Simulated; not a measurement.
**Angle-resolved view of bilayer Nb2CS2**

Wanted: the bands by layer, the work function or ionisation potential, and valence spectra of bilayer Nb2CS2.

Calculated with an electronic-structure code; DFT, PBEsol, plane-wave PAW, default files, scalar-relativistic, in the first sound run; inputs show where later runs differ.

Report form: the programs' logs are mostly left out.

## Step 1: Starting point

The cell holds 10 atoms: 4 S, 4 Nb and 2 C. Cell: a = 3.269 Å, b = 3.269 Å, c = 29.239 Å, α = 90.0°, β = 90.0°, γ = 120.0°. It derives from Nb2CS2. How the cell was made: sheets cut from a layered crystal; 2 sheets. Regions: L1, 1 atom (1 S); L2, 1 atom (1 Nb); L3, 1 atom (1 C); rest, 7 atoms (3 Nb, 3 S and 1 C). Vacuum lies along c.

## Step 2: Relaxation

The cut or typed positions aren't at rest, and spectra shift with geometry, so the relaxation comes first. A dispersion term is on, which sets the spacing of the sheets.

input.yaml

```yaml
crystal:
  lattice:
    - [3.269, 0.0, 0.0]
    - [-1.6345, 2.831037045, 0.0]
    - [0.0, 0.0, 29.239302]
  atoms:
    - { symbol: S, position: [0.666666667, 0.333333333, 0.743495929] }
    - { symbol: Nb, position: [0.333333333, 0.666666667, 0.687372017] }
    - { symbol: C, position: [0.0, 0.0, 0.64615602] }
    - { symbol: Nb, position: [0.666666667, 0.333333333, 0.604940022] }
    - { symbol: S, position: [0.333333333, 0.666666667, 0.548816111] }
    - { symbol: S, position: [0.666666667, 0.333333333, 0.451183889] }
    - { symbol: Nb, position: [0.333333333, 0.666666667, 0.395059978] }
    - { symbol: C, position: [0.0, 0.0, 0.35384398] }
    - { symbol: Nb, position: [0.666666667, 0.333333333, 0.312627983] }
    - { symbol: S, position: [0.333333333, 0.666666667, 0.256504071] }
kpoints:
  mp_grid: { grid: [6, 6, 1] }
scf:
  occupations: { method: fermi_dirac, width: 0.02 }
  n_extra_bands: 10
hamiltonian:
  xc: pbesol
  pseudopotentials: { kind: paw }
  dispersion: d3bj
output:
  forces: true
  write_potential: true
  volumetric_format: []
relax:
  f_tol: 0.03
  max_steps: 45
```

The run is started by

```
> dft run input.yaml --threads 2 --pin off --max-ram 6144MiB --backend cpu --events-out ev --progress --plain --runs-dir out
```

Run time: 17 s. Hardware: 2 threads of Arm Neoverse V2, shared host; peak memory 0.56 GiB.

Step by step:

```
step  energy less that of the first step (eV)  largest force component (eV/Å)
   1                                   0.0000                          0.5858
   2                                   0.0120                          0.9060
   3                                  -0.0799                          0.0821
   4                                  -0.1029                          0.0848
   5                                  -0.1031                          0.2106
   6                                  -0.1069                          0.0149
   7                                  -0.1069                          0.0150
```

Relaxation step 2 was tried and not accepted.

The run keeps the 12 symmetry operations that it works with, so distortions that break them were not tested.

The atoms that moved most (Å):

```
atom     dx     dy      dz  length
 S10  0.000  0.000   0.242   0.242
  S1  0.000  0.000  -0.242   0.242
 Nb9  0.000  0.000   0.220   0.220
 Nb2  0.000  0.000  -0.220   0.220
  C3  0.000  0.000  -0.178   0.178
  C8  0.000  0.000   0.178   0.178
 Nb4  0.000  0.000  -0.149   0.149
 Nb7  0.000  0.000   0.149   0.149
```

This step gave:

| Property | Result |
| --- | --- |
| free energy | -22028.1015 eV |
| energy at zero smearing | -22028.0974 eV |
| smearing term TS | 0.008134 eV |
| Fermi energy | 4.670 eV |
| symmetry operations | 12 |
| work function, upper face | 5.830 eV |
| work function, lower face | 5.830 eV |

The relaxation ends 11 meV an atom lower, with a largest force component of 0.015 eV/Å.

## Step 3: Bands by layer

This is the main run. States are solved along the surface zone's path and weighed by where they lie along the normal, since photoemission sees the top layers.

input.yaml

```yaml
crystal:
  lattice:
    - [3.269, 0.0, 0.0]
    - [-1.6345, 2.831037045, 0.0]
    - [0.0, 0.0, 29.239302]
  atoms:
    - { symbol: S, position: [0.6666666667, 0.3333333333, 0.7352270418] }
    - { symbol: Nb, position: [0.3333333333, 0.6666666667, 0.6798600392] }
    - { symbol: C, position: [0.0, 0.0, 0.6400770638] }
    - { symbol: Nb, position: [0.6666666667, 0.3333333333, 0.5998562337] }
    - { symbol: S, position: [0.3333333333, 0.6666666667, 0.5447795982] }
    - { symbol: S, position: [0.6666666667, 0.3333333333, 0.4552204018] }
    - { symbol: Nb, position: [0.3333333333, 0.6666666667, 0.4001437663] }
    - { symbol: C, position: [0.0, 0.0, 0.3599229362] }
    - { symbol: Nb, position: [0.6666666667, 0.3333333333, 0.3201399608] }
    - { symbol: S, position: [0.3333333333, 0.6666666667, 0.2647729582] }
kpoints:
  mp_grid: { grid: [12, 12, 1] }
scf:
  occupations: { method: fermi_dirac, width: 0.02 }
  n_extra_bands: 10
hamiltonian:
  xc: pbesol
  pseudopotentials: { kind: paw }
output:
  forces: true
  write_potential: true
  volumetric_format: []
  efg: { contact_densities: true }
  dos:
    projected: true
    de: 0.05
    e_range: [-30, 12]
    method: { smearing: { sigma: 0.12, scheme: gaussian } }
  eigenstates:
    kpoints:
      - [0.33333333, 0.33333333, 0.0]
      - [0.31666667, 0.31666667, 0.0]
      - [0.3, 0.3, 0.0]
      - [0.28333333, 0.28333333, 0.0]
      - [0.26666667, 0.26666667, 0.0]
      - [0.25, 0.25, 0.0]
      # [... 40 more points ...]
      - [0.36666667, 0.26666667, 0.0]
      - [0.35, 0.3, 0.0]
    e_range: [-8.0, 6.0]
    unfold:
      supercell_matrix: [[1, 0, 0], [0, 1, 0], [0, 0, 1]]
      layers:
        axis: 3
        edges: [0.127971, 0.340031, 0.424741, 0.575259, 0.659968, 0.872028]
```

Run time: 24 s. Hardware: 2 threads; peak memory 0.78 GiB.

This step gave:

```
free energy                                    : -22024.4327 eV
energy at zero smearing                        : -22024.4299 eV
smearing term TS                               : 0.005663 eV
Fermi energy                                   : 4.847 eV
zero of energy                                 : Fermi level
share of occupied states in no projected shell : 0.0082 of the occupied states in the window
DOS at the Fermi level                         : 3.211 states/eV/cell
work function, upper face                      : 5.653 eV
work function, lower face                      : 5.653 eV
```

A(k,E), total over k along the path and E. Zero: Fermi level.

Ten even steps from '_' (0.0 eV⁻¹) to '@' (8.4 eV⁻¹), each cell a mean:
```
__..--::::--++--++**++::::::==++--==========++++##%%**::____
..--__________::--::==##%%##++--::----++##++----::..--**==__
%%::____________::--::______..::----==--..____________..++@@
++##++::__________..==--::--++++++==..__________________..==
__..==****++::::--====##@@##==::______________________..::__
______..::--****++============..____________________..--____
____________......::::**@@##--==--..____________..----______
________________--==##++::++%%******++----======--..________
__________..--++++**++::::::==++++##%%##++==----::..________
____..::==++**++****++##@@##++##**++++**##%%%%%%##==::..____
==----======++++++==--::..::----======::::------++****==--==
****++++**++--------==::::::--==--::::--..________::==++****
%%@@@@**==::..------..______..::----....------::::::--##%%%%
++==--++++==**++::....::..::....----==::==**%%%%%%%%##++==++
::==****####======--::..::..::--==**%%@@%%##########%%@@++::
##**++==++**++::..--++######++--..::++**++--::::::::..::**##
@@**====++++++++==--::______..::----::..::--============++@@
..--====::..::::--..__________..::----==..____________::--..
________________..::::::..::::--::..____----______..--::____
____________________..::::::::____________..--====--..______
____________________________________________________________
____________________________________________________________
```
Columns: k along the path (Å⁻¹) from 0 to 3.03; rows upwards: E (eV) from -7.7 to 2.01.

A(k,E), top over k along the path and E. Zero: Fermi level.

Ten even steps from '0' (0.01 eV⁻¹) to '9' (2.27 eV⁻¹), each cell a mean:
```
012222433532123423333344564100
120000022235664222345422112530
510000001210001222330000000036
353100000132123433100000000012
002443212335753100000000000120
000012454333332100000000001200
000000001125652320000000022000
000000003354236555322333310000
000000244542123446774221100000
000136644546864654346888751000
012543455332123233322222357410
875456312332223321221000013588
999731133210000122112211112599
112332431001111023413567776421
123456322111111123586544445531
754445311124443211334311110147
433222342210001122100233333334
011110012100000122221000000110
000000000121112210001100012100
000000000011111000000022210000
000000000000000000000000000000
000000000000000000000000000000
```
Columns: k along the path (Å⁻¹) from 0 to 3.03; rows upwards: E (eV) from -7.7 to 2.01.

A(k,E), middle over k along the path and E. Zero: Fermi level.

Values in eV⁻¹, 12 rows by 16 columns, each cell a mean:
```
0.12 0.19 0.23 0.35 0.46 0.49 0.48 0.48 0.43 0.42 0.55 0.44 0.39 0.41 0.38 0.10
0.60 0.16 0.05 0.04 0.24 0.49 0.26 0.43 0.61 0.49 0.18 0.04 0.04 0.03 0.08 0.57
0.14 0.57 0.62 0.51 0.54 0.92 1.90 1.31 0.38 0.08 0.03 0.03 0.03 0.03 0.21 0.20
0.03 0.04 0.15 0.32 0.49 0.83 0.87 0.97 0.77 0.28 0.12 0.20 0.33 0.51 0.28 0.03
0.05 0.08 0.32 0.84 1.33 1.22 0.57 0.91 1.29 1.65 1.49 1.27 1.11 0.71 0.13 0.05
1.14 1.00 1.28 1.44 1.29 1.02 1.02 0.97 1.25 1.24 1.36 1.56 1.62 1.43 1.07 1.14
0.64 1.30 1.28 0.84 0.78 0.45 0.22 0.30 0.58 0.56 0.50 0.39 0.31 0.71 1.33 0.68
1.46 1.27 0.93 0.86 0.46 0.32 0.47 0.39 0.40 0.86 0.80 0.68 0.67 0.78 1.18 1.46
1.60 1.07 1.06 0.63 0.27 0.32 0.29 0.32 0.25 0.41 1.04 1.15 0.96 0.90 0.92 1.57
0.60 0.69 0.48 0.41 0.39 0.11 0.03 0.05 0.25 0.40 0.37 0.34 0.56 0.57 0.69 0.63
0.04 0.04 0.03 0.03 0.10 0.26 0.29 0.28 0.21 0.05 0.06 0.35 0.45 0.46 0.24 0.04
0.02 0.02 0.01 0.01 0.01 0.02 0.02 0.02 0.01 0.01 0.01 0.02 0.05 0.03 0.02 0.02
```
Columns: k along the path (Å⁻¹) from 0 to 3.03; rows upwards: E (eV) from -7.7 to 2.01.

Peaks of A(k,E) at the labelled points: for each region the eleven nearest the zero at most, each over 6 % of that point's highest, and the highest may be left out; weight and spread sum the levels within three half widths or 0.3 eV, so near peaks share levels. Peaks of the spectral function, the first 40 of 82 rows:

```
point  weight on  E (eV)  A (1/eV)  weight near the peak  rms spread of levels (eV)
    K      total   -5.26     14.86                     5                      0.058
    K      total   -4.84     9.649                     3                      0.072
    K      total   -3.98     8.826                     2                          0
    K      total   -3.64     8.867                     4                      0.144
    K      total   -3.34     10.75                     5                       0.15
    K      total   -3.22      10.5                     4                      0.073
    K      total   -2.74     8.388                     2                          0
    K      total    0.62     6.034                     6                      0.098
    K      total    0.84     18.08                     6                      0.098
    K        top   -5.26     1.742                 0.482                       0.04
    K        top   -4.84     3.687                 0.951                      0.032
    K        top   -3.98     0.514                 0.077                          0
    K        top   -3.64     1.722                 1.122                      0.134
    K        top   -3.34     4.074                 1.893                      0.123
    K        top   -3.22     4.548                 1.713                      0.073
    K        top    0.62     1.111                 1.152                      0.097
    K        top    0.84      3.44                 1.152                      0.097
    K     middle    -5.3     2.995                 1.329                      0.076
    K     middle   -5.16     3.618                 1.329                      0.076
    K     middle    -4.7     2.688                 0.688                      0.049
    K     middle   -3.98      4.87                 1.197                          0
    K     middle   -3.64     0.808                 0.146                      0.091
    K     middle   -2.74     5.145                 1.297                          0
    K     middle     0.6     0.938                 0.574                      0.109
    K     middle    0.84     1.851                 0.698                      0.115
    Γ      total   -4.74     16.02                     4                      0.002
    Γ      total   -4.16     4.364                     1                          0
    Γ      total   -3.16     4.215                     1                          0
    Γ      total    -2.1     15.95                     5                      0.059
    Γ      total    -1.1     5.632                     5                      0.106
    Γ      total   -0.86     16.22                     5                      0.106
    Γ      total    -0.1     13.62                     5                       0.07
    Γ      total       0     12.04                     5                       0.07
    Γ      total     0.3     5.205                     3                      0.133
    Γ      total    1.52     15.97                     4                      0.002
    Γ        top   -6.36     0.901                 0.216                          0
    Γ        top   -4.74     2.284                 0.568                      0.002
    Γ        top   -4.16     0.783                 0.181                          0
    Γ        top   -3.16     1.236                 0.298                          0
    Γ        top    -2.1     3.797                 1.222                      0.062
```

The DOS has structure finer than the step of the table below, so its rows give means over 1 eV, whole bins alone (the curve runs from -15.9 to 1.82 eV). Peaks (eV: height): total -12.4: 9.10, -5.2: 8.72, -4.5: 14.8, -2.3: 9.45; S 3p -5.3: 3.91, -4.5: 3.94, -3.2: 3.49, -2.2: 5.72; Nb 4d -4.5: 6.06, -2.6: 2.94, 1.0: 2.78, 1.6: 7.30; C 2p -4.5: 4.22; S 3s -12.3: 7.09.

* holds the states left over by the projection beside any projected weight of its own. DOS against E, zero at the Fermi level; means over each step; 7 of 8 lines; values in states/eV/cell:

```
E (eV)    total     S 3p    Nb 4d     C 2p     S 3s     C 2s   Nb 5s
   -15        0        0        0        0        0        0       0
   -14    0.544  0.00796  0.00960  0.00167    0.328   0.0106   0.182
   -13     4.01   0.0930    0.386   0.0167     2.86   0.0437   0.570
   -12     3.44   0.0512    0.562  0.00542     2.66   0.0287  0.0989
   -11     3.99   0.0205    0.909  0.00726    0.370     2.18   0.357
   -10  0.00468   2.2e-5   8.4e-4        0   8.4e-4  0.00268  1.1e-4
    -9        0        0        0        0        0        0       0
    -8        0        0        0        0        0        0       0
    -7    0.359   0.0887    0.137   0.0812  0.00627   9.7e-4  0.0408
    -6     3.31    0.740     1.21    0.895    0.104   0.0113   0.301
    -5     7.63     2.77     2.64     1.66    0.111   0.0223   0.286
    -4     9.51     2.97     3.72     2.36    0.127   0.0372  0.0592
    -3     7.06     3.92     2.31    0.411    0.175   0.0466  0.0528
    -2     7.33     4.42     2.06    0.396    0.178   0.0664  0.0653
    -1     3.64     1.66     1.48    0.363   0.0267   0.0109  0.0173
     0     2.84    0.959     1.56    0.233   0.0104  0.00739  0.0100
     1     3.01    0.568     2.16    0.176   0.0157  0.00996  0.0176
```

This run's widths, added to any smearing of the DOS itself: Gaussian 0.45 eV, Lorentzian 0.1 eV. Intensity against binding energy, zero at the Fermi level; values in % of the maximum within 13 eV:

```
binding energy (eV)  21.2 eV  40.8 eV  600 eV  1486.7 eV  8047.8 eV
                 -1    0.496    0.464   0.626      0.410      0.116
                  0     11.6     10.7    13.6       8.91       2.08
                  1     30.1     27.7    37.5       24.0       5.88
                  2     49.7     44.4    73.2       46.6       13.8
                  3     47.7     42.7    67.0       43.2       12.5
                  4     78.9     78.4    81.7       53.3       13.9
                  5     56.8     55.2    63.0       41.3       13.0
                  6     28.2     28.3    29.1       20.2       8.23
                  7     2.51     2.50    2.75       1.90      0.768
                  8    0.430    0.471   0.596      0.435      0.216
                  9    0.287    0.381   0.543      0.428      0.269
                 10    0.491    0.856    1.26       1.02      0.689
                 11     20.9     38.8    51.4       39.0       23.2
                 12        -     14.8    40.1       42.0       41.3
                 13        -     13.6    45.5       49.9       53.9
                 14        -     1.29    5.58       6.46       7.73
                 15        -    0.176   0.445      0.455      0.456
```

Maxima picked by a test of local sharpness, so broad peaks and shoulders can be missing; peaks within 0.45 eV of a curve's cut are left out. Valence peaks, by row:

```
photon energy (eV)  binding energy (eV)  height (% of the maximum within 13 eV)  main shell  its share (%)
              21.2                  4.4                                     100       Nb 4d          64.99
              21.2                 2.45                                   58.75       Nb 4d          65.64
              21.2                  1.1                                   30.39       Nb 4d          68.92
              40.8                 12.4                                   33.37        S 3s          52.05
              40.8                   11                                   39.36        C 2s          50.76
              40.8                  4.4                                     100       Nb 4d          60.69
              40.8                  2.4                                    52.1       Nb 4d          68.01
              40.8                  1.1                                   27.89       Nb 4d          69.96
               600                 12.4                                    94.6        S 3s          79.32
               600                   11                                   52.16        C 2s          44.38
               600                  4.4                                     100       Nb 4d          70.37
               600                  2.4                                   85.71       Nb 4d          48.49
              1487                 12.4                                     100        S 3s          86.22
              1487                   11                                   39.55        C 2s          38.84
              1487                  4.4                                    65.3       Nb 4d          73.18
              1487                  2.4                                   54.98       Nb 4d          51.39
              8048                12.45                                     100        S 3s          94.24
              8048                11.05                                   23.71        S 3s          39.46
              8048                  4.4                                   16.97       Nb 4d          57.93
              8048                  2.4                                   16.19       Nb 4d          35.94
```

The planar mean, electrostatic potential oscillates, so the rows of the table below give means over windows of 1 Å about each position, cut where the curve ends. Its maxima inside the range that stand out by 2 % of the span (Å: eV): 8.5: -5.65, 10.8: -9.46, 12.6: -5.84, 14.6: 4.17, 16.7: -5.84, 18.4: -9.46, 20.8: -5.65. Its minima: 7.9: -7.38, 9.4: -18.7, 11.7: -18.7, 13.2: -7.44, 16.1: -7.44, 17.5: -18.7, 19.9: -18.7, 21.3: -7.38.

From the Fermi level. The planar mean, electrostatic potential by z; means over each step:

```
z (Å)  planar mean, electrostatic potential (eV)
    0                                       5.65
    1                                       5.65
    2                                       5.65
    3                                       5.65
    4                                       5.65
    5                                       5.64
    6                                       5.36
    7                                      0.121
    8                                      -6.69
    9                                      -13.6
   10                                      -12.3
   11                                      -11.7
   12                                      -14.3
   13                                      -6.79
   14                                     -0.636
   15                                       1.68
   16                                      -6.66
   17                                      -11.4
   18                                      -13.7
   19                                      -10.7
   20                                      -15.8
   21                                      -6.83
   22                                      -2.49
   23                                       5.04
   24                                       5.63
   25                                       5.65
   26                                       5.65
   27                                       5.65
   28                                       5.65
   29                                       5.65
```

[end of part 1 of 3]

[Logs are printed without paths, hosts, clocks, repeated set-up lines and the standing remarks that a program may print on its own settings, such as how far it seeks lower states.]

[Hosts, paths, dates, database ids (printed as entryN), source tags and the programs' standing remarks are cut or masked in the printed files.]

[Maps of the electrostatic potential energy from the program leave out the sawtooth potential of an applied field or a dipole correction, so their vacuum need not be flat; work functions include it.]
